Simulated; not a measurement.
# Charge state 0 of Al_Sn-Sb_O in SnO2 (P4_2/mnm), part 2 of 2

Aim: the structure, spin and electronic states of Al_Sn-Sb_O in SnO2 (P4_2/mnm) with charge 0. The model is a cell of 72 host atoms with 1 Sn and 1 O taken out and 1 Al and 1 Sb put in.

Plane-wave PAW DFT, r2SCAN; relaxation and single points of a defect supercell.

So far: The structure; Relaxing the atoms, r2SCAN.

## (2) Relaxing the atoms, r2SCAN (continued)

Level of this step: plane-wave PAW DFT, r2SCAN; relaxation of all atoms of a defect supercell; PAW set soft_1.

Relaxation path (22 of 27):

```csv
step,energy less that of the first step (eV),largest force component (eV/Å)
1,0.0000,17.9886
2,-8.8128,8.7911
3,-11.4320,6.4537
5,-13.7803,0.4671
6,-13.8940,1.0000
7,-13.9876,1.1491
8,-14.1291,0.6512
10,-14.4601,0.6285
11,-14.6582,0.8941
12,-14.8951,0.9197
13,-15.1194,0.4185
15,-15.1808,0.2340
16,-15.1799,0.2878
17,-15.1951,0.1420
18,-15.2026,0.1612
20,-15.2076,0.4386
21,-15.2217,0.0946
22,-15.2319,0.0872
23,-15.2313,0.1547
25,-15.2331,0.0532
26,-15.2341,0.0135
27,-15.2341,0.0187
```

Relaxation steps 16, 20, 23, 25 were tried and not accepted.

The atoms that moved most (Å, from the sites as typed, ahead of the random displacement, the mean shift of all atoms taken out):

```csv
atom,dx,dy,dz,length
Al68,-0.298,1.416,-0.007,1.447
Sb18,0.830,0.342,0.001,0.897
O36,0.180,-0.267,0.000,0.322
O28,0.073,0.270,-0.125,0.306
O34,0.053,0.237,0.104,0.264
O16,-0.055,-0.230,0.003,0.236
O10,-0.044,-0.193,0.012,0.199
O45,-0.075,-0.148,-0.005,0.166
```

The largest force component ends at 0.0187 eV/Å, within the tolerance of 0.02 eV/Å. The energy fell by 15.23 eV, counted from the randomly displaced start.

Neighbours of the ideal centre at the end:

```csv
atom,distance (Å)
Sb18,0.402
Al68,2.185
O45,2.278
O51,2.303
O34,2.547
O28,2.583
Sn7,2.889
Sn13,2.890
```

Among the atoms that came to bonding distance: O45–Sb18 2.18 Å (from 2.92); O51–Sb18 2.21 Å (from 2.92).

## (3) Single point

Defect states can disperse in a cell of this size, so the energy is taken again at a 2×2×2 shifted mesh, on the relaxed structure. This run also reports how far each state near the gap is spread.

The sampling is now a 2×2×2 shifted mesh.

q0.point/input.yaml reads:

```yaml
crystal:
  checkpoint: "../q0.relax.run"
  host: checkpoint
basis:
  ecutwfc: 500
  xc_grid: 2
hamiltonian:
  xc: r2scan
  pseudopotentials: { kind: paw, paw: { folder: soft_1 } }
kpoints:
  mp_grid: { grid: [2, 2, 2], shift: [0.5, 0.5, 0.5] }
scf:
  occupations: { method: fermi_dirac, width: 0.01 }
  max_iter: 60
output:
  forces: true
  eigenvalues: true
  charged_corrections:
    epsilon: [4.6, 4.6, 4.91]
    static_epsilon: [13.48, 13.48, 10.42]
    defect_position: [0.423514, 0.423514, 0.666667]
  eigenstates: { localisation: true }
  populations: true
  band_densities: [{ bands: [v1, v1] }, { bands: [c1, c1] }]
  write_density: true
  write_potential: true
  volumetric_format: npy
checkpoint:
  read: "../q0.relax.run"
  write: "../q0.point.run"
  compress: false
  write_wavefunctions: false
  write_every: 100000
```

Run with:

```console
dft run input.yaml --threads 8 --pin off --max-ram 15073MiB --backend cpu --events-out ev --progress --plain --runs-dir out
```

Numbers of over 12 decimals in the logs are rounded to 6 here.

The program printed:

```text
[...]
crystal.checkpoint: the structure is that of <dir>, a `relax` run, at its step 27: its result, under r2scan at a charge of 0 e; 72 atoms read, 0 with a starting moment; crystal.structure_sha256 for this input is
[...]
Crystal: 72 atoms, lattice volume = 869.415 Å³
Basis set: ecut = 500 eV, 22119 PW (Γ), exchange–correlation on 144×144×144 points (8 copies of the dense FFT grid, shifted against one another)
Bands: 383, of which v1, the nominal top of the filled ones, is band 311 counted from 1 (310 counted from 0)
Symmetry: 1 space group operations
[...]
k-points: 4 of 8 (time reversal used)
[...]
Stability of the state it starts from, as read at its close in the unpolarized treatment: not read negative (Ritz values of 1 − χ₀K, real part plus size of imaginary part, from 0.99 to 1.2, by its mixing steps under no symmetry)
[...]
SCF iter   7: F=-172661.143403 eV  HF=-172661.143403 eV  |F-HF|=8.15e-9  |Δ(HF+E_count)|=   9.61e-8  Δρ=2.21e-6  dr2=3.80e-8  dr2_τ=3.06e-9  ethr=1.61e-11  ⟨swp⟩=15.5  Hψ=11767  notcnv=0
SCF 1 converged in 7 iterations: F = -172661.143403 eV  dr2 = 3.80e-8
[...]
SCF converged after 7 iterations
Free energy (F): -172661.143403 eV
[...]
Internal energy: -172661.143403 eV  (E = F + TS)
E sigma→0 (E₀):  -172661.143403 eV
Fermi energy:    11.687492 eV
[...]
--- Forces (eV/Å), atoms counted from 1 ---
  atom   1  Sn     0.00314649     0.00679665     0.01354993
  atom   2  Sn     0.00424484    -0.00102795     0.00306663
  [... 4 atoms left out ...]
  atom   7  Sn     0.10301055    -0.01440476     0.06729713
  [... 5 atoms left out ...]
  atom  13  Sn    -0.05886604     0.03736492     0.00897360
  [... 4 atoms left out ...]
  atom  18  Sb    -0.05808677     0.03502802    -0.11577856
  [... 9 atoms left out ...]
  atom  28  O     -0.01611335    -0.04160411     0.01456659
  [... 5 atoms left out ...]
  atom  34  O      0.00531231     0.08957494     0.05002644
  [... 10 atoms left out ...]
  atom  45  O      0.01013680     0.03588076    -0.02515656
  [... 5 atoms left out ...]
  atom  51  O      0.03499284    -0.07032589     0.01235336
  [... 1 atom left out ...]
  atom  53  O      0.00160521     0.02254735     0.01891393
  [... 14 atoms left out ...]
  atom  68  Al    -0.01634789    -0.06370371     0.05505458
  [... 2 atoms left out ...]
  atom  71  O      0.03356441     0.03353620    -0.01575710
  [... 1 atom left out ...]
  max |Σ_I F_I| component: 9.49e-4 eV/Å
--- Band table (eV) ---
[...]
[... further k-points left out ...]
--- Löwdin populations: 72 sites ---
  site symbol       q [e]
     0     Sn     12.1505
     1     Sn     12.1397
  [... 4 atoms left out ...]
     6     Sn     12.5536
  [... 5 atoms left out ...]
    12     Sn     12.5378
  [... 4 atoms left out ...]
    17     Sb     14.2131
  [... 9 atoms left out ...]
    27      O      6.8710
  [... 5 atoms left out ...]
    33      O      6.8708
  [... 10 atoms left out ...]
    44      O      6.8438
  [... 5 atoms left out ...]
    50      O      6.8483
  [... 1 atom left out ...]
    52      O      6.8637
  [... 14 atoms left out ...]
    67     Al      1.8603
  [... 2 atoms left out ...]
    70      O      6.8628
  [... 1 atom left out ...]
  spilling = 0.005158 (of n_electrons = 622.000000)
--- Band densities, each state counted as filled ---
  window                                       electrons  max residual (eV)  cut levels
  bands: [v1, v1]                               2.000000             3.3e-9           0
  bands: [c1, c1]                               2.000000             2.8e-4           0
```

The job ended after 85 s (8 threads of Arm Neoverse V2, shared host; peak memory 7.4 GiB).

In the SCF lines HF is the Harris–Foulkes energy and dr2 the Hartree energy of the density residual, in eV; the loop may stop once dr2 is under the threshold and the program's other checks hold. Hψ counts applications of the Hamiltonian.

Under r2SCAN at a 2×2×2 shifted mesh the largest force component on this structure is 0.12 eV/Å, so it isn't at rest in these settings.

From eigenstates.tsv, first k-point; energies on the run's zero. The participation number counts the atoms that a state is spread over, of 72; bands count from 0.

```csv
spin,band,energy (eV),occupation,participation,largest share on,share
both,305,8.538,2.00,26.4,O17,0.10
both,306,8.635,2.00,25.3,O6,0.09
both,307,8.659,2.00,23.7,O24,0.09
both,308,8.898,2.00,32.8,O4,0.06
both,309,10.674,2.00,8.4,Sb18,0.29
both,310,11.276,2.00,10.9,Sb18,0.20
both,311,12.183,0.00,48.3,Sb18,0.09
both,312,12.750,0.00,10.9,Sb18,0.27
both,313,13.596,0.00,53.7,Sb18,0.05
both,314,13.745,0.00,47.9,Sn8,0.05
both,315,13.875,0.00,60.4,Sn31,0.05
```

Under r2SCAN at the first k-point of a 2×2×2 shifted mesh, the highest filled state is spread over 11 of 72 atoms, and the lowest empty one, 0.91 eV above it, is spread over 48 of 72 atoms.

Löwdin populations of the atoms near the centre, and their excess over far atoms of the same element, which can also hold differences between inequivalent host sites (the log counts sites from 0):

```csv
atom,distance from the centre (Å),electrons,excess
Sb18,0.40,14.213,-
Al68,2.18,1.860,-
O45,2.28,6.844,-0.020
O51,2.30,6.848,-0.016
O34,2.55,6.871,0.007
O28,2.58,6.871,0.007
Sn7,2.89,12.554,0.410
Sn13,2.89,12.538,0.395
```

Smooth density of the highest filled band in the ab plane at fractional z = 0.667, through the centre, with atoms of Sn and O and Sb and Al within 0.45 Å of it.

Values in units of 1e-2 Å⁻³, 13 rows by 16 columns, each cell a mean:
```
 0.0  0.0  0.0  0.0  0.0  0.0  0.0  0.0  0.0  0.0  0.0  0.0  0.0  0.0  0.0  0.0
 0.0  0.0  0.0  0.0  0.0  0.1  0.0  0.0  0.0  0.0  0.0  0.0  0.0  0.1  0.1  0.0
 0.0  0.0  0.0  0.0  0.0  0.2  0.1  0.0  0.0  0.0  0.0  0.0  0.0  0.1  0.0  0.0
 0.0  0.0  0.0  0.0  0.0  0.0  0.0  0.0  0.0  0.0  0.1  0.0  0.0  0.0  0.0  0.0
 0.0  0.0  0.1  0.0  0.0  0.0  0.0  0.0  0.0  0.0  0.2  0.0  0.0  0.0  0.0  0.0
 0.0  0.0  0.0  0.0  0.0  0.0  0.1  0.1  0.1  0.0  0.0  0.0  0.0  0.0  0.0  0.0
 0.1  0.0  0.0  0.0  0.0  0.1  0.1  0.1  0.1  0.0  0.0  0.0  0.0  0.0  0.0  0.0
 0.0  0.0  0.0  0.0  0.1  0.2  1.8  2.3 -0.1  0.0  0.0  0.0  0.0  0.0  0.0  0.0
 0.0  0.0  0.0  0.1  0.2  0.4  1.5  1.2  0.0  0.0  0.0  0.0  0.0  0.5  0.1  0.0
 0.0  0.0  0.0  0.0  0.2  0.3  0.3  0.2  0.0  0.0  0.0  0.0  0.0  0.0  0.0  0.0
 0.0  0.2  3.6  0.2  0.0  0.0  0.0  0.0  0.0  0.0  0.2  0.0  0.0  0.0  0.0  0.0
 0.0  0.1  2.2  0.1  0.0  0.0  0.0  0.0  0.0  0.0  0.1  0.0  0.0  0.0  0.0  0.0
 0.0  0.0  0.0  0.0  0.0  0.0  0.0  0.0  0.0  0.0  0.0  0.0  0.0  0.0  0.0  0.0
```
Columns run along a (9.5 Å), rows up along b (9.5 Å). Atoms in or near the plane, at fractional coordinates: Sn at (0.00, 0.00), O at (0.15, 0.15), Sb at (0.43, 0.38), Sn at (0.00, 0.49), O at (0.16, 0.65), O at (0.37, 0.82), Sn at (0.50, 0.99), O at (0.64, 0.16), O at (0.85, 0.34), Al at (0.47, 0.65), O at (0.65, 0.66), O at (0.85, 0.85).

Smooth density of the lowest empty band in the ab plane at fractional z = 0.667, through the centre, with atoms of Sn and O and Sb and Al within 0.45 Å of it.

Ten steps, logarithmic in the rise over the least value, from '_' (-0.37 × 1e-2 Å⁻³) to '@' (4.59 × 1e-2 Å⁻³), each cell a mean:
```
==++****++++======++++**++--==****++++========++****++
******++++++==========++**********++++======++++++++**
****++++++++====++**++++++******++++======++####**++++
++++++++++++++==**@@%%**++++++++++========++%%%%##++==
====++++++++++==**@@##++++++++++==========++**##**====
==========++++==++**++====++++======++======++++======
======++**++====================++##%%**====++========
====++%%@@##++==++++++========++++%%@@##++==++++++++++
++++++%%@@##++====++++++====++++**####**====++++++++++
****++****++====++++++++++++++++++++++======++++++****
******++++====++++**********++++============++++******
__++****++++++++****######****++============++++****--
::++****++++++****######******++++============++****==
********++++****##########****++++============++++****
******++++******##**##########**++++======++**##++++**
++++++++++**********######%%%%##++++++====**%%%%**==++
======++++++****++**%%@@@@@@%%##++++++++==++##%%**====
==========++++++++**##@@@@@@##**======++++==++++======
====++****++++++==++**######**++++##**==++++++========
====**%%@@**++======++******++++##@@%%++==++++++++++++
++==**%%%%**========++++++++++==**%%%%**++++++++++++++
**++++****++======++++++******++++****++++++++++******
++****++++========++++****++++**++++++====++++++****++
__++****++========++++**++::--++**++++======++++****::
```
Columns run along a (9.5 Å), rows up along b (9.5 Å). Atoms in or near the plane, at fractional coordinates: Sn at (0.00, 0.00), O at (0.15, 0.15), Sb at (0.43, 0.38), Sn at (0.00, 0.49), O at (0.16, 0.65), O at (0.37, 0.82), Sn at (0.50, 0.99), O at (0.64, 0.16), O at (0.85, 0.34), Al at (0.47, 0.65), O at (0.65, 0.66), O at (0.85, 0.85).

Electrostatic potential energy in the ab plane at fractional z = 0.667, through the centre, with atoms of Sn and O and Sb and Al within 0.45 Å of it. With pseudopotentials it is smooth inside the atoms' cores, unlike the true potential.

Ten even steps from '_' (-29 eV) to '@' (16 eV), each cell a mean:
```
%%==--##@@@@@@@@@@@@##--==@@%%--==%%@@@@@@@@@@%%++::##
::--**%%@@@@@@@@@@@@%%++::::::--**%%@@@@@@@@%%####==::
**##%%@@@@@@@@@@%%++++****++++##%%@@@@@@@@##::__--####
@@@@@@@@@@@@@@%%++____::##%%%%%%@@@@@@@@@@++____..##@@
@@@@@@@@@@@@%%%%==____::##%%%%@@@@@@@@@@%%##::..==@@@@
@@@@@@@@@@%%%%%%##----++####%%%%@@@@%%%%%%%%%%%%@@@@@@
@@@@@@##++**%%%%%%%%##++++++**##**----##%%%%@@@@@@@@@@
@@@@##..__..**@@%%%%****%%%%++++::____==%%@@@@@@@@@@@@
%%%%**____..**@@@@%%++**@@@@**++::____++@@@@@@@@@@%%%%
==++##==--++@@@@@@%%**++****++##%%****@@@@@@@@@@%%**==
==::==##%%@@@@@@@@@@%%##****##%%@@@@@@@@@@@@@@%%**::--
@@**::**%%@@@@@@@@%%%%######%%@@@@@@@@@@@@@@@@%%==--@@
@@++::##%%@@@@@@%%##++--::==##%%@@@@@@@@@@@@@@%%++--%%
::::++%%@@@@@@@@%%==________==%%@@@@@@@@@@@@%%%%##--::
++**%%%%@@@@@@%%##--________--##@@@@@@@@@@##::..==##**
%%%%@@@@@@@@@@%%%%==________==##@@@@@@@@%%==____::%%%%
@@@@@@@@@@@@%%%%%%##==::..--**%%@@@@@@@@%%++....==@@@@
@@@@@@@@@@@@%%%%%%%%%%######%%@@@@@@%%%%%%%%####@@@@@@
@@@@@@**++##%%%%%%@@@@%%%%@@@@@@##==++%%%%%%@@@@@@@@@@
@@@@**..__::##@@@@@@@@@@@@@@@@##::____++%%@@@@@@@@@@@@
%%%%==____::##@@@@@@@@%%%%%%%%##..____**@@@@@@@@%%%%%%
--==**==--**@@@@@@@@%%##**====**++==++@@@@@@@@%%##++--
**--==##@@@@@@@@@@@@%%++::----::**%%@@@@@@@@@@%%++::++
@@**::##@@@@@@@@@@%%##--++@@@@====%%@@@@@@@@@@%%==--@@
```
Columns run along a (9.5 Å; values clipped at the 3rd and 97th percentile), rows up along b (9.5 Å). Atoms in or near the plane, at fractional coordinates: Sn at (0.00, 0.00), O at (0.15, 0.15), Sb at (0.43, 0.38), Sn at (0.00, 0.49), O at (0.16, 0.65), O at (0.37, 0.82), Sn at (0.50, 0.99), O at (0.64, 0.16), O at (0.85, 0.34), Al at (0.47, 0.65), O at (0.65, 0.66), O at (0.85, 0.85).

## (4) Results

```
charge                                                                 : 0
total moment                                                           : none, the run has no spin polarisation
energy gained in the first finished relaxation of this state as set up : 15.23 eV, from the randomly displaced start
largest displacement from the ideal sites                              : 1.45 Å
atoms nearest to the centre                                            : Sb 0.40, Al 2.18, O 2.28, O 2.30, O 2.55, O 2.58 Å
highest filled state at the first k-point                              : spread over 11 of 72 atoms
lowest empty state at the first k-point                                : 0.91 eV above it, spread over 48 of 72 atoms
```

At charge 0 the cell relaxes by 15.23 eV from its start (a figure that depends in part on that start) in its first finished relaxation; after the last one (r2SCAN) atoms stand up to 1.45 Å from the ideal sites; at the first k-point the highest filled state is spread over 11 of 72 atoms and the lowest empty one lies 0.91 eV above it. The energy fell by 15.234 eV from the randomly displaced start; against the sites as typed, Al68 ends farthest off, by 1.45 Å, once the mean shift is taken out. Limits: r2SCAN makes the gap too small and tends to spread out bound carriers; spin–orbit coupling, which can matter with heavy atoms, is left out; force components of up to 0.12 eV/Å remain in a run at the final settings.

[Logs are printed without paths, hosts, clocks, repeated set-up lines and the standing remarks that a program may print on its own settings, such as how far it seeks lower states.]

[Hosts, paths, dates, database ids (printed as entryN), source tags and the programs' standing remarks are cut or masked in the printed files.]

[A defect's name tells the site on which it was built; relaxed atoms can leave that site.]

[For some hosts the program warned that the k-mesh of the response run may be too coarse for force constants and the static dielectric constant; such warnings are not shown here.]
